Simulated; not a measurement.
# Vibrations at H_i in KAsF6 (R-3)

Which modes are local to H_i in KAsF6 (R-3), and how do they shift with mass?

Method: plane-wave PAW DFT, PBEsol; finite-displacement force constants among the atoms nearest to a defect, the others at rest.

### Step 1. Set-up

The cell holds 65 atoms: 8 K, 8 As, 48 F and 1 H. Its edges and angles: a = 9.871 Å, b = 9.871 Å, c = 9.871 Å, α = 98.2°, β = 98.2°, γ = 98.2°. It derives from KAsF6 (space group R-3). Nearest the centre at fractional (0.318, 0.282, 0.562): F14 at 0.47 Å, H65 at 0.82 Å, F4 at 1.94 Å, As58 at 2.41 Å, K9 at 2.52 Å, F16 at 2.79 Å, F23 at 2.81 Å, F37 at 2.83 Å. The cell carries charge +1.

The cell's shortest repeat is 9.9 Å.

### Step 2. Vibrational modes, charge +1

Forces under small displacements give the force constants. A mode that lives on the defect needs only the atoms around it, at up to six displacements each.

The 5 atoms nearest to the defect's starting centre are displaced in turn, the others stay at rest.

phon.qp1/input.yaml reads:

```yaml
crystal:
  lattice:
    - [7.45954646, 4.30677116, 4.82164647]
    - [-7.45954646, 4.30677116, 4.82164647]
    - [0.0, -8.61354232, 4.82164647]
  atoms:
    - { symbol: K, position: [0.2400024406, 0.24132683314, 0.20102875389] }
    - { symbol: As, position: [-0.00732608288, -0.00697485737, -0.01689359335] }
    - { symbol: F, position: [0.14091638287, 0.46642561807, 0.11035248345] }
    - { symbol: F, position: [0.15155408822, 0.18187155922, 0.43956533643] }
    - { symbol: F, position: [0.01407972261, 0.40586291369, 0.35707379071] }
    - { symbol: F, position: [0.40059653636, 0.36887820406, 0.0565262259] }
    - { symbol: F, position: [0.38126694359, 0.03180704237, 0.39454563643] }
    - { symbol: F, position: [0.46402787957, 0.11159840045, 0.13986747473] }
    - { symbol: K, position: [0.26123202906, 0.26377765618, 0.79969471642] }
    - { symbol: As, position: [0.03198796727, 0.03170390993, 0.49787499348] }
    - { symbol: F, position: [0.12141752343, 0.47059339901, 0.60706729039] }
    - { symbol: F, position: [0.10150571598, 0.13503368911, 0.94428816553] }
    - { symbol: F, position: [0.03738638444, 0.39235842149, 0.86145725668] }
    - { symbol: F, position: [0.35144542998, 0.32017966883, 0.56078317952] }
    - { symbol: F, position: [0.36139704153, 0.03814066871, 0.89072088869] }
    - { symbol: F, position: [0.48890592116, 0.09702771802, 0.64444607194] }
    - { symbol: K, position: [0.25653582848, 0.75388266214, 0.24523129663] }
    - { symbol: As, position: [-0.00043373602, 0.50419651324, 0.00070849122] }
    - { symbol: F, position: [0.13439101112, 0.95968861067, 0.09418521543] }
    - { symbol: F, position: [0.10378147091, 0.65404215792, 0.46366722842] }
    - { symbol: F, position: [0.07526563681, 0.92508136773, 0.36155821895] }
    - { symbol: F, position: [0.39150782904, 0.86107322493, 0.03946739943] }
    - { symbol: F, position: [0.32343685743, 0.4915245121, 0.39564164668] }
    - { symbol: F, position: [0.46896702364, 0.61953241306, 0.15687685844] }
    - { symbol: K, position: [0.24622751851, 0.75000034729, 0.75559987731] }
    - { symbol: As, position: [-0.01439591222, 0.51876049127, 0.49968772475] }
    - { symbol: F, position: [0.17949998197, 1.01175612767, 0.60598902544] }
    - { symbol: F, position: [0.11000963629, 0.64300372911, 0.96127915166] }
    - { symbol: F, position: [0.03352599405, 0.88423070431, 0.84444287706] }
    - { symbol: F, position: [0.39912403793, 0.84874261931, 0.53834958333] }
    - { symbol: F, position: [0.36733184848, 0.54470199091, 0.90735515117] }
    - { symbol: F, position: [0.42772383133, 0.57671079776, 0.64030557253] }
    - { symbol: K, position: [0.74792836939, 0.25670574815, 0.24629646686] }
    - { symbol: As, position: [0.50228983543, 5.295467e-05, 0.00066503214] }
    - { symbol: F, position: [0.64882542195, 0.47536185233, 0.1298202176] }
    - { symbol: F, position: [0.6361345146, 0.1178810144, 0.46506338063] }
    - { symbol: F, position: [0.49845792765, 0.34519757047, 0.37314094852] }
    - { symbol: F, position: [0.89024090924, 0.36436826207, 0.03981100261] }
    - { symbol: F, position: [0.90100000632, 0.07384161901, 0.38392057269] }
    - { symbol: F, position: [0.9542283526, 0.10479335144, 0.12101800649] }
    - { symbol: K, position: [0.75417218123, 0.24684383361, 0.75555112047] }
    - { symbol: As, position: [0.51719511614, -0.01608866677, 0.50191758086] }
    - { symbol: F, position: [0.60199885241, 0.42804795097, 0.61671771842] }
    - { symbol: F, position: [0.61205794316, 0.13999005139, 0.96219098438] }
    - { symbol: F, position: [0.54724198043, 0.39940835253, 0.87935218906] }
    - { symbol: F, position: [0.8665833448, 0.38462019949, 0.53615160738] }
    - { symbol: F, position: [0.85341649736, 0.02832232095, 0.87052234798] }
    - { symbol: F, position: [1.00433452355, 0.15802322538, 0.62730439326] }
    - { symbol: K, position: [0.76295670801, 0.76597630925, 0.24580623941] }
    - { symbol: As, position: [0.50935516252, 0.51095153144, 0.01777882553] }
    - { symbol: F, position: [0.64260114969, 0.96425918971, 0.11191686919] }
    - { symbol: F, position: [0.5778887555, 0.60394160989, 0.4591477317] }
    - { symbol: F, position: [0.54721306101, 0.87104457785, 0.3590816004] }
    - { symbol: F, position: [0.88439078888, 0.85308523702, 0.02270540674] }
    - { symbol: F, position: [0.84967477557, 0.56879354297, 0.39369307823] }
    - { symbol: F, position: [0.9639430341, 0.61588307462, 0.14047151827] }
    - { symbol: K, position: [0.73948922951, 0.73734342532, 0.75534620363] }
    - { symbol: As, position: [0.47085589185, 0.47075783317, 0.50338118152] }
    - { symbol: F, position: [0.65322846384, 0.93395380076, 0.60777726873] }
    - { symbol: F, position: [0.61745022932, 0.65099572789, 0.97818607249] }
    - { symbol: F, position: [0.53835940793, 0.88854494424, 0.86103347496] }
    - { symbol: F, position: [0.92503439563, 0.89896727875, 0.5428207281] }
    - { symbol: F, position: [0.85886994417, 0.53972177291, 0.8898138678] }
    - { symbol: F, position: [0.95538561215, 0.63138071947, 0.64257724656] }
    - { symbol: H, position: [0.25139190221, 0.25068254233, 0.50018293119] }
  host:
    repeats: [2, 2, 2]
    atoms:
      - { symbol: K, position: [0.5, 0.5, 0.5] }
      - { symbol: As, position: [0.0, 0.0, 0.0] }
      # ... 6 more atoms of the perfect host
total_charge: 1
basis:
  ecutwfc: 420
  xc_grid: 2
hamiltonian:
  xc: pbesol
kpoints:
  mp_grid: { grid: [1, 1, 1] }
scf:
  occupations: { method: fermi_dirac, width: 0.01 }
  max_iter: 80
output: {}
checkpoint:
  read: "../qp1.relax_smeared.run"
  write: "../phon.qp1.run"
  compress: false
  write_wavefunctions: false
  write_every: 100000
phonons:
  supercell: [1, 1, 1]
  displaced_sites: [3, 8, 13, 57, 64]
```

On the command line:

```
$ dft run input.yaml --threads 4 --pin off --max-ram 7536MiB --backend cpu --events-out ev --progress --plain --runs-dir out
```

Numbers of over 12 decimals in the logs are rounded to 6 here.

Log:

```text
[... repeated set-up lines and file paths are left out, and long positions are rounded to six places ...]
Engine: dft, aarch64-unknown-linux-gnu
Pseudopotentials: kind: paw
Pseudopotential: K, paw, valence charge 9, recommended cutoff 420 eV (normal), K.paw
Pseudopotential: As, paw, valence charge 15, recommended cutoff 420 eV (normal), As.paw
Pseudopotential: F, paw, valence charge 7, recommended cutoff 420 eV (normal), F.paw
Pseudopotential: H, paw, valence charge 1, recommended cutoff 420 eV (normal), H.paw
Functional definition: PBEsol
  exchange = pbesol_x
  correlation = pbesol_c
Crystal: 65 atoms, lattice volume = 929.417 Å³
Basis set: ecut = 420 eV, 18215 PW (Γ), exchange–correlation on 144×144×144 points (8 copies of the dense FFT grid, shifted against one another)
Bands: 329, of which v1, the nominal top of the filled ones, is band 264 counted from 1 (263 counted from 0)
Symmetry: 1 space group operations
k-points: 1
Non-local potential: K, projectors of the file, l = 0: 3, l = 1: 2, l = 2: 2
Non-local potential: As, projectors of the file, l = 0: 2, l = 1: 2, l = 2: 3, l = 3: 1
Non-local potential: F, projectors of the file, l = 0: 2, l = 1: 2, l = 2: 1
Non-local potential: H, projectors of the file, l = 0: 2, l = 1: 1
PAW form: soft (Blöchl's): semilocal exchange-correlation on the pseudo side does not see the compensation charge
PAW frozen core: K, regenerated for the run's functional, and the local potential with it (the file was generated under x = pbe(κ = 0.804, μ = 0.219515), c = pbe(β = 0.066725))
PAW frozen core: As, regenerated for the run's functional, and the local potential with it (the file was generated under x = pbe(κ = 0.804, μ = 0.219515), c = pbe(β = 0.066725))
PAW frozen core: F, regenerated for the run's functional, and the local potential with it (the file was generated under x = pbe(κ = 0.804, μ = 0.219515), c = pbe(β = 0.066725))
PAW one-centre angular grid: K, 110 points (default); XC on 64 Gauss nodes
PAW one-centre angular grid: As, 590 points (default); XC on 64 Gauss nodes
PAW one-centre angular grid: F, 110 points (default); XC on 64 Gauss nodes
PAW one-centre angular grid: H, 110 points (default); XC on 64 Gauss nodes
Initial density: read from a saved state, or passed on in memory by an earlier SCF of this step, an earlier step, the calling program or the single point that the run made first
Stability of the state it starts from, as read at its close in the unpolarized treatment: not read negative (Ritz values of 1 − χ₀K, real part plus size of imaginary part, from 1.0 to 1.2, by its mixing steps under no symmetry)
Initial wavefunctions: those read from a saved state, or passed on in memory by an earlier step or the calling program
Functional: x = pbesol(κ = 0.804, μ = 0.123457), c = pbesol(β = 0.046)
iter 1 solved again at ethr=1.50e-11 eV; its pass at ethr=3.10e-3 eV (dr2=7.90e-8 eV) is discarded
SCF iter   1: F=—  HF=-89095.794523 eV  |F-HF|=—  |Δ(HF+E_count)|=         —  Δρ=2.47e-6  dr2=7.89e-8  ethr=1.50e-11  ⟨swp⟩=1.0  Hψ=915  notcnv=0
preconditioner: auto → Resta (q_TF=auto, 2.483 Å⁻¹)  ε∞=2.9  [insulator: Δε(μ)=4.857 eV  Ē_g=18.769 eV  σ=0.010 eV  W_gap=1.00  n_scr=230 (ndim 8)  ℏωp=25.8 eV  f_vac=0.215  D(μ)=0.00/eV (n_scr^D=0)  ε∞_Penn≈2.9]
SCF iter   2: F=—  HF=-89095.794523 eV  |F-HF|=—  |Δ(HF+E_count)|=   3.08e-8  Δρ=1.38e-6  dr2=3.54e-8  ethr=1.50e-11  ⟨swp⟩=2.0  Hψ=332  notcnv=0
SCF iter   3: F=—  HF=-89095.794523 eV  |F-HF|=—  |Δ(HF+E_count)|=   2.91e-8  Δρ=1.47e-6  dr2=1.44e-8  ethr=6.70e-12  ⟨swp⟩=2.0  Hψ=553  notcnv=0
SCF iter   4: F=—  HF=-89095.794523 eV  |F-HF|=—  |Δ(HF+E_count)|=  2.62e-10  Δρ=1.99e-7  dr2=2.85e-10  ethr=2.72e-12  ⟨swp⟩=2.0  Hψ=535  notcnv=0
SCF iter   5: F=—  HF=-89095.794523 eV  |F-HF|=—  |Δ(HF+E_count)|=  2.33e-10  Δρ=1.83e-7  dr2=1.90e-10  ethr=1.00e-12  ⟨swp⟩=5.0  Hψ=1104  notcnv=0
[...]
SCF 8 converged in 9 iterations: F = -89095.794506 eV  dr2 = 2.94e-12
[...]
SCF 9 converged in 6 iterations: F = -89095.794519 eV  dr2 = 2.15e-12
[...]
SCF 10 converged in 9 iterations: F = -89095.794525 eV  dr2 = 8.46e-13
[...]
SCF 11 converged in 6 iterations: F = -89095.794486 eV  dr2 = 1.75e-12
[...]
SCF 12 converged in 10 iterations: F = -89095.794499 eV  dr2 = 1.03e-12
[...]
SCF 13 converged in 6 iterations: F = -89095.794489 eV  dr2 = 7.30e-13
[...]
SCF 14 converged in 10 iterations: F = -89095.794525 eV  dr2 = 1.35e-12
[...]
SCF 27 converged in 5 iterations: F = -89095.794345 eV  dr2 = 3.42e-12
[...]
SCF 28 converged in 10 iterations: F = -89095.794366 eV  dr2 = 3.11e-12
[...]
SCF 29 converged in 5 iterations: F = -89095.794409 eV  dr2 = 3.42e-12
[...]
SCF 30 converged in 10 iterations: F = -89095.794350 eV  dr2 = 2.82e-12
[...]
SCF 31 converged in 5 iterations: F = -89095.794370 eV  dr2 = 3.18e-12
SCF converged after 6 iterations
Free energy (F): -89095.794523 eV
Harris-Foulkes:  -89095.794523 eV  (|F-HF|=7.28e-11)
Internal energy: -89095.794523 eV  (E = F + TS)
E sigma→0 (E₀):  -89095.794523 eV
Fermi energy:    3.027594 eV
--- Per-component energies (eV) ---
  E_band       = -6012.298091
  E_kinetic    = 12750.267902
  E_local      = -59385.224213  (includes V_loc(G=0)·N_el)
  E_nonlocal   = -1628.497955
  E_hartree    = 25350.174778
  E_xc         = -5442.939843
  E_vxc        = -6777.077470  (∫ρ·V_xc dr)
  E_paw        = -29810.981833  (= ΣΔE_a)
  E_vpaw       = -1672.212421  (= ΣTr[D̂ρ^β])
  E_aug_tail   = 0.096718  (compensation charges beyond the density's cutoff)
  E_ewald      = -30939.321834
  E_core_change = 10.631757  (= ΣΔE_core)
  E_smearing   = -0.000000  (= −TS)
  E_closure    = -0.000000  (closes the sum)
  E_deformation_potential = 11.032869  (in the stress; not in F)
  Σ components = -89095.794523   (vs F -89095.794523, Δ=0.00e0)
--- Forces (eV/Å), atoms counted from 1 ---
  atom   1  K      0.00105814    -0.00086961     0.00003280
  atom   2  As     0.00216673    -0.00625126    -0.00841254
  [... 1 atom left out ...]
  atom   4  F      0.00065369    -0.00980813    -0.00631572
  [... 4 atoms left out ...]
  atom   9  K      0.00180517     0.00109379     0.00064371
  [... 1 atom left out ...]
  atom  11  F     -0.00328931     0.00219415    -0.00146711
  [... 2 atoms left out ...]
  atom  14  F      0.00012050     0.00370634     0.00849281
  [... 1 atom left out ...]
  atom  16  F      0.00254044     0.00182946    -0.00284932
  [... 6 atoms left out ...]
  atom  23  F     -0.00315731     0.00123503    -0.00331875
  [... 13 atoms left out ...]
  atom  37  F     -0.00182071    -0.00101876     0.00007181
  [... 5 atoms left out ...]
  atom  43  F      0.00084471    -0.00025760     0.00111456
  [... 14 atoms left out ...]
  atom  58  As     0.00550104    -0.00851668    -0.00413894
  [... 6 atoms left out ...]
  atom  65  H     -0.00274306     0.00796750     0.00197944
  max |Σ_I F_I| component: 2.09e-6 eV/Å
--- Band table (eV) ---
  k-point 0: bands = ["-35.1625", "-35.1537", "-35.1201", "-35.1116", [... 321 left out ...] "13.3494", "13.3886", "13.4131", "13.5252"]
--- Phonons: 30 displaced members + reference (amplitude 0.0025 Å, Σ member SCF iterations 222) ---
  symmetry images taken by strict's conditions (phonons.symmetry_images: auto; settled by no image being taken that strict refuses)
  force constants formed among 5 of 65 sites (F 3, K 8, F 13, As 57, H 64); the other 60 at rest. The modes move the named sites alone.
  the frequencies, the zero-point energy and the sums are of the block with the acoustic sum rule laid on its rows. Row sums over every site: 2.0e-4 eV/Å² at the most
  transpose residual: 2.8e-4 eV/Å²
  largest component of a force at the reference: 9.8e-3 eV/Å on a named site, 8.4e-3 eV/Å on a site at rest
  frequencies among the named sites at Γ of the cell (cm⁻¹): 74.48 129.24 142.63 199.46 201.71 222.68 284.59 319.35 371.22 438.18 449.20 651.10 897.18 1219.77 1622.98
  unstable modes among the named sites: 0
  frequencies as built, with no sum rule (cm⁻¹): 74.48 129.24 142.63 199.46 201.71 222.68 284.59 319.35 371.22 438.18 449.20 651.10 897.18 1219.79 1622.97
  zero-point energy: 0.447817 eV/cell   skipped modes (ω ≤ 0): 0
  not written: the harmonic force-constant file, the file of eigenvectors (these modes' are written with the force constants), the density of states and the dispersion, which are of every site
```

It took 3.2 min on 4 threads of Arm Neoverse V2, shared host; peak memory 1.3 GiB; 12 min of CPU time.

Frequencies (cm⁻¹): 74, 129, 143, 199, 202, 223, 285, 319, 371, 438, 449, 651, 897, 1220, 1623.

The highest modes, neighbours within 0.3 cm⁻¹ together, with the atoms that hold the largest share of the mass-weighted motion:

```tsv
mode (cm⁻¹)	modes	mostly on	share
1623	1	H65	0.97
1220	1	H65	0.98
897	1	H65	0.97
651	1	2 F atoms	1.00
449	1	As58	0.98
438	1	As58	0.99
371	1	As58	0.73
319	1	2 F atoms	0.80
285	1	2 F atoms	0.91
223	1	2 F atoms	0.95
202	1	F4	0.96
199	1	F14	0.94
```

Displacements in the mode at 1623 cm⁻¹, the longest set to 1:

```tsv
atom	x	y	z
H65	0.24	-0.12	0.96
F4	-0.01	0.02	-0.02
F14	-0.01	0.02	-0.02
```

The same force constants with one atom's mass changed (harmonic; one of equivalent atoms and modes; a selection: the three modes with most weight on each atom were tried, and rows pass where the shift fits the atom's share). 0.113 u is the muon, whose zero-point motion makes the harmonic value poor.

```tsv
atom	mass (u)	new mass (u)	mode (cm⁻¹)	with the new mass (cm⁻¹)	old over new
H65	1.008	0.113	1623	4767	0.340
H65	1.008	0.113	1220	3613	0.338
H65	1.008	0.113	897	2643	0.339
H65	1.008	2.014	1623	1168	1.390
H65	1.008	2.014	1220	870	1.402
H65	1.008	2.014	897	644	1.394
H65	1.008	3.016	1623	971	1.671
H65	1.008	3.016	1220	717	1.701
H65	1.008	3.016	897	534	1.679
```

### Step 3. Summary of results

```json
{"atoms displaced": "5", "highest modes": "1623, 1220, 897, 651 cm⁻¹", "highest mode lies on": "H65, share 0.97"}
```

In words: The highest mode among the displaced atoms lies at 1623 cm⁻¹, with a share of 0.97 on H65. More than 3 % above the host's highest zone-centre mode (708 cm⁻¹, from a linear-response run of the host's unit cell, which may be at another functional or a lower cutoff, so it is good to some per cent) lie 1623 cm⁻¹ (H65), 1220 cm⁻¹ (H65), 897 cm⁻¹ (H65). A mode above the host's spectrum can't spread into the crystal, and holding atoms can only lower the highest mode, so that one is local unless the host has higher modes off the zone centre. In the relaxed cell the nearest neighbours of H65 are F4 at 1.15 Å, F14 at 1.15 Å and F27 at 2.76 Å. Deuterium moves the 1623 cm⁻¹ mode to 1168 cm⁻¹, a ratio of 1.390 against √2 = 1.414 for a hydrogen on a fixed wall. These values are harmonic: anharmonicity lowers a free stretch of hydrogen by some per cent, and for hydrogen in a short hydrogen bond or a bridge it is much larger. Limits: harmonic modes at zero temperature, the far atoms held, one cell of 65 atoms sampled at the zone centre, and PBEsol's own bond lengths, which move frequencies by a few per cent.

[Logs are printed without paths, hosts, clocks, repeated set-up lines and the standing remarks that a program may print on its own settings, such as how far it seeks lower states.]

[Hosts, paths, dates, database ids (printed as entryN), source tags and the programs' standing remarks are cut or masked in the printed files.]

[For some hosts the program warned that the k-mesh of the response run may be too coarse for force constants and the static dielectric constant; such warnings are not shown here.]
